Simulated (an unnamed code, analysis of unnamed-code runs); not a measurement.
**SrAl2S4 (Cccm):V_Sr (0), patterns of moments**

Aim: which arrangement of moments on the neighbours of V_Sr in SrAl2S4 (Cccm) lies lowest at charge 0? Model: a cell of 56 host atoms with 1 Sr taken out, one relaxed structure.

Method: plane-wave PAW DFT, PBEsol; single point of a defect supercell from a chosen pattern of moments, total moment held, in the unnamed code.

## 1. The starting structure

The cell holds 55 atoms: 7 Sr, 16 Al and 32 S. Its edges and angles: a = 14.695 Å, b = 11.978 Å, c = 11.937 Å, α = 75.8°, β = 52.2°, γ = 52.0°. It derives from SrAl2S4 (space group Cccm). Nearest the centre at fractional (0.875, 0.375, 0.125): S37 at 3.09 Å, S34 at 3.09 Å, S30 at 3.09 Å, S26 at 3.10 Å, S42 at 3.14 Å, S46 at 3.14 Å, S43 at 3.14 Å, S44 at 3.15 Å.

The cell's shortest repeat is 11.8 Å.

## 2. The first start

Dangling bonds can carry their moments parallel or opposed, and an SCF tends to stay where it starts, so several patterns are tried without symmetry.

Starting moments of +1, −1 or 0 μB sit on S37, S34, S30 and S26; their sum is held.

File signs.q0_M2.pbesol.0/input.yaml:

```yaml
crystal:
  lattice:
    - [0.0, 10.36681709, 10.41477452]
    - [5.91708563, 0.0, 10.41477452]
    - [5.91708563, 10.36681709, 0.0]
  atoms:
    - { symbol: Sr, position: [0.37603999221, 0.87513583931, 0.12390160786] }
    - { symbol: Sr, position: [0.37499055916, 0.87459377548, 0.62502699994] }
    - { symbol: Sr, position: [0.87401590541, 0.37402793673, 0.62583400444] }
    - { symbol: Sr, position: [0.12508649607, 0.62454045291, 0.37500002943] }
    - { symbol: Sr, position: [0.12398446549, 0.62336681091, 0.87592669254] }
    - { symbol: Sr, position: [0.62592796194, 0.1258679639, 0.37399357907] }
    - { symbol: Sr, position: [0.62499393272, 0.12460463063, 0.87499850841] }
    - { symbol: Al, position: [0.11940156686, 0.88211759209, 0.11997345981] }
    - { symbol: Al, position: [0.11801297983, 0.88074611565, 0.61990743469] }
    - { symbol: Al, position: [0.62695298691, 0.38072177487, 0.11921022236] }
    - { symbol: Al, position: [0.61752967444, 0.38109267315, 0.61901088556] }
    - { symbol: Al, position: [0.38293654831, 0.61945076546, 0.37759336743] }
    - { symbol: Al, position: [0.38086312065, 0.61749313574, 0.88105161397] }
    - { symbol: Al, position: [0.88077282402, 0.12610809266, 0.37324536419] }
    - { symbol: Al, position: [0.88166132174, 0.1172162741, 0.8817206638] }
    - { symbol: Al, position: [0.36988690888, 0.13054756489, 0.36811364848] }
    - { symbol: Al, position: [0.36899930242, 0.13156671668, 0.8674589078] }
    - { symbol: Al, position: [0.86991984301, 0.62770361505, 0.36935044562] }
    - { symbol: Al, position: [0.86919814811, 0.62245161903, 0.87690674766] }
    - { symbol: Al, position: [0.12316943078, 0.36908516141, 0.13071466044] }
    - { symbol: Al, position: [0.12758200812, 0.36932706768, 0.63295632809] }
    - { symbol: Al, position: [0.6316331707, 0.86864360536, 0.13172891555] }
    - { symbol: Al, position: [0.63104609227, 0.86977754694, 0.63080011869] }
    - { symbol: S, position: [0.32432123344, 0.67482738648, 0.09100885252] }
    - { symbol: S, position: [0.32250785015, 0.67610813055, 0.59101387977] }
    - { symbol: S, position: [0.82702714274, 0.17100955329, 0.09052372969], spin: 0.0 }
    - { symbol: S, position: [0.82421265835, 0.17663658478, 0.58751285558] }
    - { symbol: S, position: [0.17523431244, 0.82401465366, 0.40928670214] }
    - { symbol: S, position: [0.17638929004, 0.82219931652, 0.90992458016] }
    - { symbol: S, position: [0.67184619645, 0.32679367338, 0.41062220244], spin: 1.0 }
    - { symbol: S, position: [0.67686427994, 0.32371171493, 0.91154250149] }
    - { symbol: S, position: [0.33745110873, 0.16089659556, 0.07417266974] }
    - { symbol: S, position: [0.34094147268, 0.15961996277, 0.57261253865] }
    - { symbol: S, position: [0.84045587701, 0.66066197858, 0.07705580763], spin: 0.0 }
    - { symbol: S, position: [0.84101880916, 0.65903136628, 0.57422855028] }
    - { symbol: S, position: [0.15931242019, 0.34068731023, 0.42524817108] }
    - { symbol: S, position: [0.16060449561, 0.33993029782, 0.9217735761], spin: 1.0 }
    - { symbol: S, position: [0.65987701486, 0.84071967229, 0.42637010749] }
    - { symbol: S, position: [0.66148862587, 0.83720101586, 0.92687952277] }
    - { symbol: S, position: [0.41699615797, 0.91863777351, 0.33216745448] }
    - { symbol: S, position: [0.41917720807, 0.91679719751, 0.83156135883] }
    - { symbol: S, position: [0.91494420928, 0.41689998566, 0.33782128947] }
    - { symbol: S, position: [0.91680518911, 0.41443408017, 0.83022705243] }
    - { symbol: S, position: [0.0878095451, 0.07949790099, 0.16495322227] }
    - { symbol: S, position: [0.0821447588, 0.08139023076, 0.66711471044] }
    - { symbol: S, position: [0.5803005006, 0.58776876947, 0.16689291674] }
    - { symbol: S, position: [0.58153891529, 0.58166025988, 0.6691452148] }
    - { symbol: S, position: [0.08201905764, 0.57933405624, 0.16701420776] }
    - { symbol: S, position: [0.07947253906, 0.58129487635, 0.6714703714] }
    - { symbol: S, position: [0.58239564111, 0.08294338782, 0.16706092091] }
    - { symbol: S, position: [0.58329475786, 0.08232392947, 0.66706030335] }
    - { symbol: S, position: [0.42150477561, 0.41703263992, 0.32948310624] }
    - { symbol: S, position: [0.41705804596, 0.41650154081, 0.83325604617] }
    - { symbol: S, position: [0.91702857439, 0.92077272128, 0.33202416613] }
    - { symbol: S, position: [0.9170380699, 0.91679121791, 0.83245945826] }
  host:
    repeats: [1, 1, 1]
    atoms:
      - { symbol: Sr, position: [0.375, 0.875, 0.125] }
      - { symbol: Sr, position: [0.375, 0.875, 0.625] }
      # ... 54 more atoms of the perfect host
  symmetry: { detect: false }
basis:
  ecutwfc: 420
  xc_grid: 2
hamiltonian:
  xc: pbesol
kpoints:
  mp_grid: { grid: [1, 1, 1] }
magnetization:
  spin_polarized: true
  initial_magnetization: 2
  spin_locking: { lock_magnetization: hard }
scf:
  occupations: { method: fermi_dirac, width: 0.01 }
  max_iter: 100
  lower_state_search: "off"
output:
  forces: true
```

On the command line:

```console
$ dft run input.yaml --threads 4 --pin off --max-ram 7536MiB --backend cpu --events-out ev --progress --plain --runs-dir out
```

Numbers of over 12 decimals in the logs are rounded to 6 here.

The program printed:

```text
[... repeated set-up lines and file paths are left out, and long positions are rounded to six places ...]
Engine: dft, aarch64-unknown-linux-gnu
Pseudopotentials: kind: paw
Pseudopotential: Sr, paw, valence charge 10, recommended cutoff 420 eV (normal), Sr.paw
Pseudopotential: Al, paw, valence charge 3, recommended cutoff 420 eV (normal), Al.paw
Pseudopotential: S, paw, valence charge 6, recommended cutoff 420 eV (normal), S.paw
Functional definition: PBEsol
  exchange = pbesol_x
  correlation = pbesol_c
Crystal: 55 atoms, lattice volume = 1277.713 Å³
Basis set: ecut = 420 eV, 24919 PW (Γ), exchange–correlation on 200×162×160 points (8 copies of the dense FFT grid, shifted against one another)
Bands: 211, of which v1, the nominal top of the filled ones, is band 155 counted from 1 (154 counted from 0)
Symmetry: 1 space group operations
k-points: 1
Non-local potential: Sr, projectors of the file, l = 0: 3, l = 1: 2, l = 2: 2
Non-local potential: Al, projectors of the file, l = 0: 2, l = 1: 2, l = 2: 1
Non-local potential: S, projectors of the file, l = 0: 2, l = 1: 2, l = 2: 2
PAW form: soft (Blöchl's): semilocal exchange-correlation on the pseudo side does not see the compensation charge
PAW frozen core: Sr, regenerated for the run's functional, and the local potential with it (the file was generated under x = pbe(κ = 0.804, μ = 0.219515), c = pbe(β = 0.066725))
PAW frozen core: Al, regenerated for the run's functional, and the local potential with it (the file was generated under x = pbe(κ = 0.804, μ = 0.219515), c = pbe(β = 0.066725))
PAW frozen core: S, regenerated for the run's functional, and the local potential with it (the file was generated under x = pbe(κ = 0.804, μ = 0.219515), c = pbe(β = 0.066725))
PAW one-centre angular grid: Sr, 110 points (default); XC on 64 Gauss nodes
PAW one-centre angular grid: Al, 110 points (default); XC on 64 Gauss nodes
PAW one-centre angular grid: S, 110 points (default); XC on 64 Gauss nodes
Initial density: superposition of atomic densities (chi_scale 0.1, normalization cell, long waves kept (reshape's long-wave potential 0.23 eV rms))
Starting moments: Σ|m| = 2 μB on 2 of 55 sites
Initial wavefunctions: pseudopotential atomic-orbital guess
Functional: x = pbesol(κ = 0.804, μ = 0.123457), c = pbesol(β = 0.046)
SCF iter   1: F=—  HF=-61241.789905 eV  |F-HF|=—  |Δ(HF+E_count)|=         —  Δρ=1.93e-2 (↑1.93e-2 ↓1.93e-2)  dr2=3.90e1  dr2_m=1.50e-1  M=2.000 μB ∫|m|=2.078 μB  β_m=0.30  ethr=3.10e-3  ⟨swp⟩=9.0  Hψ=2478  notcnv=0  defer=13
preconditioner: auto → Resta (q_TF=auto, 2.155 Å⁻¹)  ε∞=4.3  [insulator: Δε(μ)=0.201 eV  Ē_g=9.129 eV  σ=0.010 eV  W_gap=1.00  n_scr=192 (ndim 8)  ℏωp=16.6 eV  f_vac=0.010  D(μ)=0.01/eV (n_scr^D=0)  ε∞_Penn≈4.3]
spin=Collinear: Resta preconditioning applied to the charge; magnetization (m = ρ↑ − ρ↓) channel mixes plain (no charge-response kernel on spin).
SCF iter   2: F=—  HF=-61235.210591 eV  |F-HF|=—  |Δ(HF+E_count)|=    6.58e0  Δρ=1.45e-2 (↑1.36e-2 ↓1.45e-2)  dr2=1.78e1  dr2_m=2.41e-1  M=2.000 μB ∫|m|=2.146 μB  β_m=0.57  ethr=3.10e-3  ⟨swp⟩=4.0  Hψ=817  notcnv=0  defer=94
SCF iter   3: F=—  HF=-61230.598358 eV  |F-HF|=—  |Δ(HF+E_count)|=    4.61e0  Δρ=1.15e-2 (↑4.85e-3 ↓1.15e-2)  dr2=8.20e0  dr2_m=2.35e-1  M=2.000 μB ∫|m|=2.187 μB  β_m=0.49  ethr=3.10e-3  ⟨swp⟩=4.0  Hψ=1171  notcnv=0  defer=96
SCF iter   4: F=—  HF=-61229.423559 eV  |F-HF|=—  |Δ(HF+E_count)|=    1.17e0  Δρ=3.93e-3 (↑2.27e-3 ↓3.93e-3)  dr2=8.33e-1  dr2_m=2.65e-2  M=2.000 μB ∫|m|=2.147 μB  β_m=0.75  ethr=2.65e-3  ⟨swp⟩=3.0  Hψ=366  notcnv=0  defer=96
SCF iter   5: F=—  HF=-61229.497744 eV  |F-HF|=—  |Δ(HF+E_count)|=   7.42e-2  Δρ=4.55e-3 (↑1.12e-3 ↓4.55e-3)  dr2=1.21e0  dr2_m=4.87e-2  M=2.000 μB ∫|m|=2.176 μB  β_m=0.59  ethr=2.69e-4  ⟨swp⟩=3.0  Hψ=698  notcnv=0  defer=102
[...]
SCF iter  10: F=—  HF=-61229.405948 eV  |F-HF|=—  |Δ(HF+E_count)|=   1.20e-3  Δρ=7.51e-5 (↑3.35e-5 ↓7.51e-5)  dr2=4.23e-4  dr2_m=1.20e-5  M=2.000 μB ∫|m|=2.153 μB  β_m=0.67  ethr=4.14e-7  ⟨swp⟩=3.0  Hψ=521  notcnv=0  defer=102
SCF iter  11: F=—  HF=-61229.406402 eV  |F-HF|=—  |Δ(HF+E_count)|=   4.54e-4  Δρ=9.68e-5 (↑1.86e-5 ↓9.68e-5)  dr2=5.89e-4  dr2_m=2.39e-5  M=2.000 μB ∫|m|=2.153 μB  β_m=0.52  ethr=1.37e-7  ⟨swp⟩=2.0  Hψ=518  notcnv=0  defer=102
SCF iter  12: F=—  HF=-61229.406451 eV  |F-HF|=—  |Δ(HF+E_count)|=   4.94e-5  Δρ=1.56e-5 (↑1.15e-5 ↓1.56e-5)  dr2=1.70e-5  dr2_m=3.24e-7  M=2.000 μB ∫|m|=2.153 μB  β_m=0.67  ethr=1.37e-7  ⟨swp⟩=2.0  Hψ=401  notcnv=0  defer=102
SCF iter  13: F=—  HF=-61229.407617 eV  |F-HF|=—  |Δ(HF+E_count)|=   1.17e-3  Δρ=8.27e-6 (↑4.27e-6 ↓8.27e-6)  dr2=3.85e-6  dr2_m=1.37e-7  M=2.000 μB ∫|m|=2.153 μB  β_m=0.68  ethr=5.50e-9  ⟨swp⟩=2.0  Hψ=711  notcnv=0  defer=102
SCF iter  14: F=—  HF=-61229.407620 eV  |F-HF|=—  |Δ(HF+E_count)|=   2.35e-6  Δρ=4.24e-6 (↑1.62e-6 ↓4.24e-6)  dr2=8.69e-7  dr2_m=3.98e-8  M=2.000 μB ∫|m|=2.153 μB  β_m=0.62  ethr=1.24e-9  ⟨swp⟩=2.0  Hψ=510  notcnv=0  defer=102
SCF iter  15: F=—  HF=-61229.407620 eV  |F-HF|=—  |Δ(HF+E_count)|=   1.33e-7  Δρ=2.92e-6 (↑9.48e-7 ↓2.92e-6)  dr2=4.21e-7  dr2_m=1.95e-8  M=2.000 μB ∫|m|=2.153 μB  β_m=0.52  ethr=2.80e-10  ⟨swp⟩=2.0  Hψ=490  notcnv=0  defer=102
iter 16 did not close the SCF: its close was put off for a magnetic moment that had not settled (scf_convergence_deferred on its scf_iter line)
SCF iter  16: F=-61229.407620 eV  HF=-61229.407620 eV  |F-HF|=1.30e-8  |Δ(HF+E_count)|=   1.98e-8  Δρ=7.10e-7 (↑5.38e-7 ↓7.10e-7)  dr2=2.48e-8  dr2_m=1.12e-9  M=2.000 μB ∫|m|=2.153 μB  β_m=0.66  ethr=3.23e-11  ⟨swp⟩=2.0  Hψ=1154  notcnv=0
SCF iter  17: F=-61229.407620 eV  HF=-61229.407620 eV  |F-HF|=2.62e-9  |Δ(HF+E_count)|=   2.16e-8  Δρ=2.62e-7 (↑1.70e-7 ↓2.62e-7)  dr2=3.11e-9  dr2_m=1.57e-10  M=2.000 μB ∫|m|=2.153 μB  ethr=8.01e-12  ⟨swp⟩=2.0  Hψ=1046  notcnv=0
SCF 1 converged in 17 iterations: F = -61229.407620 eV  dr2 = 3.11e-9
[...]
SCF converged after 17 iterations
Stability checked in part: among states of this total moment the steps that led to this state did not find it unstable. No probe was made; neither looks for a lower state of another moment (fixed_total_moment; see scf.lower_state_search)
Magnetization: 2.0000 μB (156.0000 up, 154.0000 down)
Absolute magnetization: 2.1510 μB (∫|ρ↑−ρ↓|, with the PAW one-centre terms)
Spin contamination: 0.0014 ħ² per cell (⟨S²⟩ above its minimum at these occupations)
Per-site moments (μB) at R_I (Å): [(0.0039522, 1.265381), (0.00184479, 1.273171), (0.00394172, 1.265226), [... 52 left out ...]
Free energy (F): -61229.407620 eV
Harris-Foulkes:  -61229.407620 eV  (|F-HF|=2.62e-9)
Internal energy: -61229.403246 eV  (E = F + TS)
E sigma→0 (E₀):  -61229.405433 eV
Entropy (-TS):   -0.004374 eV (-0.080 meV/atom)
Fermi energy:    4.124437 (↑ 5.999427, ↓ 4.124266) eV
--- Per-component energies (eV) ---
  E_band       = -979.013668
  E_kinetic    = 5531.494082
  E_local      = -10101.216170  (includes V_loc(G=0)·N_el)
  E_nonlocal   = 2500.211028
  E_hartree    = 3007.147999
  E_xc         = -4923.657990
  E_vxc        = -4413.199834  (∫ρ·V_xc dr)
  E_paw        = -44482.890289  (= ΣΔE_a)
  E_vpaw       = -510.599044  (= ΣTr[D̂ρ^β])
  E_aug_tail   = 0.000001  (compensation charges beyond the density's cutoff)
  E_ewald      = -12763.720941
  E_core_change = 3.229034  (= ΣΔE_core)
  E_smearing   = -0.004374  (= −TS)
  E_closure    = 0.000000  (closes the sum)
  Σ components = -61229.407620   (vs F -61229.407620, Δ=0.00e0)
--- Forces (eV/Å), atoms counted from 1 ---
  atom   1  Sr     0.00205765    -0.00208128    -0.00008985
  atom   2  Sr     0.00011642    -0.00048222    -0.00048121
  [... 16 atoms left out ...]
  atom  19  Al     0.00162001    -0.00285523    -0.00081724
  atom  20  Al    -0.00161256     0.00181306     0.00090173
  [... 5 atoms left out ...]
  atom  26  S      0.00065145    -0.00037217     0.00025701
  [... 3 atoms left out ...]
  atom  30  S     -0.00035156     0.00084989    -0.00043366
  [... 3 atoms left out ...]
  atom  34  S     -0.00026459     0.00028629     0.00044843
  [... 2 atoms left out ...]
  atom  37  S      0.00044486    -0.00027409     0.00067391
  [... 4 atoms left out ...]
  atom  42  S     -0.00084732    -0.00097867    -0.00132514
  atom  43  S      0.00057899     0.00097952    -0.00035830
  atom  44  S      0.00039888     0.00056782     0.00095152
  [... 1 atom left out ...]
  atom  46  S     -0.00105919     0.00015432    -0.00097722
  [... 9 atoms left out ...]
  max |Σ_I F_I| component: 2.03e-5 eV/Å
```

Wall time 19 s (4 threads of Arm Neoverse V2, shared host); peak memory 2 GiB.

In the SCF lines HF is the Harris–Foulkes energy and dr2 the Hartree energy of the density residual, in eV; the loop may stop once dr2 is under the threshold and the program's other checks hold. Hψ counts applications of the Hamiltonian.

## 3. All starts

The runs differ in the starting moments and the total held.

| functional | start | total (μB) | E = F + TS over the lowest (eV) | S37 | S34 | S30 | S26 | ∫\|m\| (μB) |
| --- | --- | --- | --- | --- | --- | --- | --- | --- |
| PBEsol | 1 0 1 0 | 2 | 0.000 | 0.08 | 0.08 | 0.08 | 0.08 | 2.15 |
| PBEsol | 1 -1 1 -1 | 0 | 0.000 | -0.06 | 0.07 | 0.06 | -0.07 | 1.78 |
| PBEsol | 1 0 0 1 | 2 | 0.000 | 0.08 | 0.08 | 0.08 | 0.08 | 2.15 |
| PBEsol | 1 1 1 -1 | 2 | 0.000 | 0.08 | 0.08 | 0.08 | 0.08 | 2.15 |
| PBEsol | 0 1 -1 0 | 0 | 0.000 | -0.06 | 0.07 | 0.06 | -0.07 | 1.78 |
| PBEsol | 1 -1 0 0 | 0 | 0.000 | 0.06 | -0.07 | -0.06 | 0.07 | 1.78 |
| PBEsol | -1 1 1 1 | 2 | 0.000 | 0.08 | 0.08 | 0.08 | 0.08 | 2.15 |
| PBEsol | 1 1 1 1 | 4 | 3.802 | 0.10 | 0.11 | 0.10 | 0.11 | 4.08 |

## 4. Summary of results

```
lowest total moment (PBEsol) : 2 μB
next total moment (PBEsol)   : 0 μB, 0.000 eV higher
```

What this shows: Under PBEsol the 8 starts end in 2 distinct energies; a total of 2 μB lies lowest, 0.000 eV under 0 μB. A zero total with opposed moments is a broken-symmetry state, not a pure singlet. In the lowest state the spheres of these neighbours hold 0.32 of the 2 μB, so most of the spin lies outside them or farther off. All runs stand on the structure relaxed at a total moment of 2 μB, which favours that state; relaxing each could change the order of states within some tenths of an eV. The smearing term reaches 10 meV, since levels at the Fermi energy are partly filled, so differences of that size aren't settled. What this leaves open: sampling at the zone centre alone can move energies of charged and open-shell states by tenths of an eV or more in cells of this size; PBEsol makes the gap too small and tends to spread out bound carriers.

[Logs are printed without paths, hosts, clocks, repeated set-up lines and the standing remarks that a program may print on its own settings, such as how far it seeks lower states.]

[Hosts, paths, dates, database ids (printed as entryN), source tags and the programs' standing remarks are cut or masked in the printed files.]

[For some hosts the program warned that the k-mesh of the response run may be too coarse for force constants and the static dielectric constant; such warnings are not shown here.]
